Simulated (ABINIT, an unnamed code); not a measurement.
## TlCl (Pm-3m): elastic constants by linear response

Wanted: the second derivatives of the energy of TlCl (Pm-3m) by strain, field and displacement.

Main program and level: ABINIT 10.8.3; DFT LDA, scalar-relativistic, plane waves, PseudoDojo norm-conserving pseudopotentials.

Most raw output is cut from this account.

The database entry behind the starting cell differs from later determinations by our own check (0.1 to 0.3 % short, probably kX units), so it need not match the best structure at ambient conditions.

**1. The starting structure**

The structure is cubic, space group Pm-3m (No. 221). Conventional cell: a = 3.693 Å, b = 3.693 Å, c = 3.693 Å, α = 90.00°, β = 90.00°, γ = 90.00°. Nearest to Tl lie 8 Cl at 3.20 Å. Cl has 8 Tl at 3.20 Å nearest. Farther neighbours and most contacts between anions are not listed.

**2. Relaxation**

Frequencies change by per cents with a per cent of volume, so the structure is first brought to rest at this level of theory.

The starting cell comes from a relaxation made beforehand in the unnamed code (LDA, PseudoDojo NC).

File relax.abi:

```
# relaxation
ionmov 2
optcell 2
dilatmx 1.08
ntime 40
tolmxf 1.0d-05
tolvrs 1.0d-14
prtwf 0
prtden 0
chksymtnons 0

# basis, mesh and filling
ecut 27.0
ecutsm 0.5
ngkpt 6 6 6
nshiftk 1
shiftk 0.0 0.0 0.0
istwfk *1
occopt 1
nband 10
nstep 100
diemac 9.0
prtebands 0
prtgsr 0
useylm 1

# cell and atoms
acell 6.979691594 6.979691594 6.979691594
rprim 
    1.0 0.0 0.0
    0.0 1.0 0.0
    0.0 0.0 1.0
ntypat 2
znucl 81 17
natom 2
typat 1 2
xred 
    0.0 0.0 0.0
    0.5 0.5 0.5
pp_dirpath "./pseudo"
pseudos "Tl.upf, Cl.upf"
```

On the command line:

```sh
OMP_NUM_THREADS=1 mpirun -n 2 abinit relax.abi > relax.log
```

Little changed from the start: no atom moved by 0.005 Å and no cell edge by 0.1 %.

Read from the output:

| Item | Value |
| --- | --- |
| volume per atom | 25.19 Å³ |
| pressure | -0.002709 GPa |

**3. Ground state**

The response is built on these wavefunctions, so the potential is converged far more tightly than an energy would need. ecutsm smooths the kinetic energy at the cutoff, which the strain response needs since the basis changes with the cell.

File gs.abi:

```
# ground state
tolvrs 1.0d-16
prtden 1
prtwf 1

# basis, mesh and filling
ecut 27.0
ecutsm 0.5
ngkpt 6 6 6
nshiftk 1
shiftk 0.0 0.0 0.0
istwfk *1
occopt 1
nband 10
nstep 100
diemac 9.0
prtebands 0
prtgsr 0
useylm 1

# cell and atoms
acell 6.979691594 6.979691594 6.979691594
rprim 
    1.0 0.0 0.0
    0.0 1.0 0.0
    0.0 0.0 1.0
ntypat 2
znucl 81 17
natom 2
typat 1 2
xred 
    0.0 0.0 0.0
    0.5 0.5 0.5
pp_dirpath "./pseudo"
pseudos "Tl.upf, Cl.upf"
```

On the command line:

```sh
OMP_NUM_THREADS=1 mpirun -n 2 abinit gs.abi > gs.log
```

The cell stands at -0.0027 GPa, close enough for phonons.

**4. Empty bands**

Empty bands on the ground state's density check that the gap assumed so far is there in this cell.

File gap.abi:

```
# empty bands on the ground state's density
iscf -2
getden_filepath "gso_DEN"
tolwfr 1.0d-12
nbdbuf 2
prtwf 0

# basis, mesh and filling
ecut 27.0
ecutsm 0.5
ngkpt 6 6 6
nshiftk 1
shiftk 0.0 0.0 0.0
istwfk *1
occopt 1
nband 14
nstep 100
diemac 9.0
prtebands 0
prtgsr 0
useylm 1

# cell and atoms
acell 6.979691594 6.979691594 6.979691594
rprim 
    1.0 0.0 0.0
    0.0 1.0 0.0
    0.0 0.0 1.0
ntypat 2
znucl 81 17
natom 2
typat 1 2
xred 
    0.0 0.0 0.0
    0.5 0.5 0.5
pp_dirpath "./pseudo"
pseudos "Tl.upf, Cl.upf"
```

On the command line:

```sh
OMP_NUM_THREADS=1 mpirun -n 2 abinit gap.abi > gap.log
```

Numbers from this step:

```yaml
gap_on_the_k_mesh: 1.573 eV
```

In this cell the gap on the mesh is 1.6 eV, direct, so fixed occupations hold.

**5. Linear response at Γ**

The derivative of the wavefunctions by k comes first, since the response to a field is built on it; then the field and the displacements that symmetry doesn't supply are solved at q = 0. Strain perturbations add the elastic tensor; with an inversion centre the piezoelectric one vanishes.

It reads the wavefunctions written in step 3.

File dfpt_gamma.abi:

```
ndtset 2

# common to the responses
getwfk_filepath "gso_WFK"
kptopt 2
nqpt 1
qpt 0.0 0.0 0.0
asr 0
chneut 0

# d/dk
rfelfd1 2
rfdir1 1 1 1
iscf1 -3
tolwfr1 1.0d-20

# displacements, field, strain
rfphon2 1
rfatpol2 1 2
rfdir2 1 1 1
rfelfd2 3
getddk2 1
rfstrs2 3
tolvrs2 1.0d-10
prtwf2 0

# basis, mesh and filling
ecut 27.0
ecutsm 0.5
ngkpt 6 6 6
nshiftk 1
shiftk 0.0 0.0 0.0
istwfk *1
occopt 1
nband 10
nstep 100
diemac 9.0
prtebands 0
prtgsr 0
useylm 1

# cell and atoms
acell 6.979691594 6.979691594 6.979691594
rprim 
    1.0 0.0 0.0
    0.0 1.0 0.0
    0.0 0.0 1.0
ntypat 2
znucl 81 17
natom 2
typat 1 2
xred 
    0.0 0.0 0.0
    0.5 0.5 0.5
pp_dirpath "./pseudo"
pseudos "Tl.upf, Cl.upf"
```

On the command line:

```sh
OMP_NUM_THREADS=1 mpirun -n 2 abinit dfpt_gamma.abi > dfpt_gamma.log
```

Numbers from this step:

```
miss of the charge sum rule                                       : 0.02629 e
largest acoustic frequency at the zone centre before the sum rule : 0.42 cm⁻¹
highest optical zone-centre mode (no LO-TO term)                  : 64.56 cm⁻¹
lowest optical zone-centre mode                                   : 64.56 cm⁻¹
mean high-frequency dielectric constant                           : 6.673
largest Born charge in size (third of the trace)                  : 2.156 e
```

Born charge (rows field, columns displacement), before the sum rule (e), principal values of the symmetric part by kind of site:

```csv
atom,atoms with these values,low,middle,high,mean
Tl1,1,2.13,2.13,2.13,2.13
Cl2,1,-2.16,-2.16,-2.16,-2.16
```

In full for Cl2:

```
-2.16  0.00  0.00
 0.00 -2.16  0.00
 0.00  0.00 -2.16
```

High-frequency dielectric tensor:

```
6.67 0.00 0.00
0.00 6.67 0.00
0.00 0.00 6.67
```

The acoustic modes at Γ come out as far as 0.4 cm⁻¹ from zero, where they should vanish, a small numerical error; the Born charges miss their sum rule by 0.026 e, which is fair.

**6. Zone-centre analysis**

anaddb reads the merged derivatives, imposes the acoustic sum rule and charge neutrality, and adds the LO-TO term along chosen directions. Relaxed-ion constants follow from the clamped ones, the internal strain and the force constants.

File anaddb.abi:

```
ddb_filepath "gamma_DDB"
output_file "anaddb.abo"
outdata_prefix "anaddb"
asr 1
chneut 1
enunit 2
eivec 1
nph1l 1
qph1l 0.0 0.0 0.0 1.0
dieflag 3
nph2l 3
qph2l 
    1.0 0.0 0.0 0.0
    0.0 0.0 1.0 0.0
    1.0 1.0 1.0 0.0
elaflag 3
instrflag 1
```

File mrgddb.in:

```
gamma_DDB
merged
2
dfpt_gammao_DS2_DDB
gso_DDB
```

On the command line:

```sh
mrgddb < mrgddb.in > mrgddb.log
OMP_NUM_THREADS=1 anaddb anaddb.abi > anaddb.log
```

This step gave:

| Item | Value |
| --- | --- |
| highest optical zone-centre mode (no LO-TO term) | 64.55 cm⁻¹ |
| lowest optical zone-centre mode | 64.55 cm⁻¹ |
| mean static dielectric constant | 42.29 |
| highest mode moved by the LO-TO term | 162.5 cm⁻¹ |

No LO-TO term; unit eigenvectors of the mass-weighted matrix, from anaddb's displacements. Modes at Γ, with each element's share of the kinetic energy:

```csv
mode,frequency (cm⁻¹),symmetry,Tl %,Cl %
1,0.0,acoustic,85,15
2,0.0,acoustic,85,15
3,0.0,acoustic,85,15
4,64.6,T1u,15,85
5,64.6,T1u,15,85
6,64.6,T1u,15,85
```

Displacements in mode 5 (64.6 cm⁻¹), the largest set to 1:
```
Tl1  0.00  0.17  0.00
Cl2  0.00 -1.00  0.00
```

Trace of the oscillator strength, degenerate modes summed. Infrared lines, with heights relative to the strongest:

```csv
position (cm⁻¹),lines merged,"IR intensity, relative"
65,3,100
```

Static dielectric tensor (ions relaxed, fixed cell):

```
42.29  0.00  0.00
 0.00 42.29  0.00
 0.00  0.00 42.29
```

C, clamped ions (GPa):

```
54.37 28.60 28.60  0.00  0.00  0.00
28.60 54.37 28.60  0.00  0.00  0.00
28.60 28.60 54.37  0.00  0.00  0.00
 0.00  0.00  0.00 14.34  0.00  0.00
 0.00  0.00  0.00  0.00 14.34  0.00
 0.00  0.00  0.00  0.00  0.00 14.34
```

C, relaxed ions (GPa):

```
54.37 28.60 28.60  0.00  0.00  0.00
28.60 54.37 28.60  0.00  0.00  0.00
28.60 28.60 54.37  0.00  0.00  0.00
 0.00  0.00  0.00 14.34  0.00  0.00
 0.00  0.00  0.00  0.00 14.34  0.00
 0.00  0.00  0.00  0.00  0.00 14.34
```

The rule moves no optical mode by more than 0.1 cm⁻¹.

**7. Sum rules set otherwise (asr 0)**

Without the rule the raw error of the acoustic modes shows.

Changes to anaddb.abi since step 6:

```diff
@@ -3,4 +3,4 @@
 outdata_prefix "anaddb"
-asr 1
-chneut 1
+asr 0
+chneut 0
 enunit 2
```

mrgddb.in is that of step 6.

Read from the output:

```
highest optical zone-centre mode (no LO-TO term) : 64.56 cm⁻¹
lowest optical zone-centre mode                  : 64.56 cm⁻¹
mean static dielectric constant                  : 42.59
```

Zone-centre frequencies as printed; negative means imaginary. Modes:

```csv
mode,frequency (cm⁻¹)
1,0.42
2,0.42
3,0.42
4,64.56
5,64.56
6,64.56
```

**8. Finite strains in the unnamed code**

Finite strains of the cell give the same constants by another road.

This step: DFT LDA, scalar-relativistic, plane waves, norm-conserving pseudopotentials of its library (PseudoDojo's, some remade) (unnamed code).

File input.yaml:

```yaml
crystal:
  lattice:
    - [3.6934937307, 0.0, 0.0]
    - [0.0, 3.6934937307, 0.0]
    - [0.0, 0.0, 3.6934937307]
  atoms:
    - { symbol: Tl, position: [0.0, 0.0, 0.0] }
    - { symbol: Cl, position: [0.5, 0.5, 0.5] }
kpoints:
  mp_grid: { grid: [6, 6, 6] }
hamiltonian:
  xc: lda
  pseudopotentials: { kind: nc, accuracy: standard }
scf:
  occupations: { method: fixed }
output:
  forces: true
  stress: true
  eigenvalues: true
basis:
  ecutwfc: 734.707
elastic:
  mode: relaxed_ion
```

On the command line:

```sh
dft run input.yaml --threads 2 --pin off --max-ram 4096MiB --backend cpu --events-out ev --progress --plain --runs-dir out
```

It took 6.4 s on 2 threads; peak memory 0.38 GiB.

Read from the output:

```yaml
pressure: -0.002790 GPa
```

The Voigt bulk modulus by finite strains is 37.77 GPa.

**9. Side by side**

The two runs side by side. Further quantities:

```csv
quantity,ABINIT,unnamed code
C11 (GPa),54.37,55.41
C12 (GPa),28.6,28.95
C13 (GPa),28.6,28.95
C22 (GPa),54.37,55.41
C23 (GPa),28.6,28.95
C33 (GPa),54.37,55.41
C44 (GPa),14.34,14.67
C55 (GPa),14.34,14.67
C66 (GPa),14.34,14.67
```

**10. Outcome**

```json
{"space group after relaxation": "Pm-3m", "volume per atom": "25.2 Å³", "highest optical zone-centre mode (no LO-TO term)": "64.5 cm⁻¹", "highest mode moved by the LO-TO term": "162.5 cm⁻¹", "mean high-frequency dielectric constant": "6.67", "largest Born charge in size (third of the trace)": "2.16 e", "mean static dielectric constant": "42.3", "C11, C33, C44, C12 (relaxed ions)": "54.37, 54.37, 14.34, 28.6 GPa", "imaginary optical modes at the zone centre (no q mesh in this session)": "none"}
```

In words: TlCl (Pm-3m) has a bulk modulus of 37.19 GPa (Voigt mean, relaxed ions). With an inversion centre the piezoelectric tensor vanishes by symmetry. At the LDA level the optical modes of TlCl (Pm-3m) at the zone centre (no LO-TO term) lie at 65 cm⁻¹. Along the directions run, the highest mode that the macroscopic field moves lies at 163 cm⁻¹. Lattice motion raises the mean dielectric constant from 6.673 to 42.29. Clamped and relaxed constants agree within 0.5 GPa. Strain response and finite strains agree within 1.9 % of the largest constant. The Born charge of Cl is -2.156 e against a formal charge of -1: displacements drive charge along the bonds, a mark of mixed ionic and covalent bonding and of large LO-TO splittings. The Lyddane-Sachs-Teller relation holds: (ωLO/ωTO)² is 6.34 and ε₀/ε∞ is 6.34. These are harmonic frequencies at zero temperature: anharmonic shifts and linewidths and thermal expansion are left out. Spin-orbit coupling is left out, which can matter for the heavy elements here. The unnamed code warns that the cutoff lies 13 % under the one recommended for these files.

[Host names and launcher messages were left out of these logs when they were recorded.]

[Logs are printed without paths, hosts, clocks, repeated set-up lines and the standing remarks that a program may print on its own settings, such as how far it seeks lower states.]

[Hosts, paths, dates, database ids (printed as entryN), source tags and the programs' standing remarks are cut or masked in the printed files.]
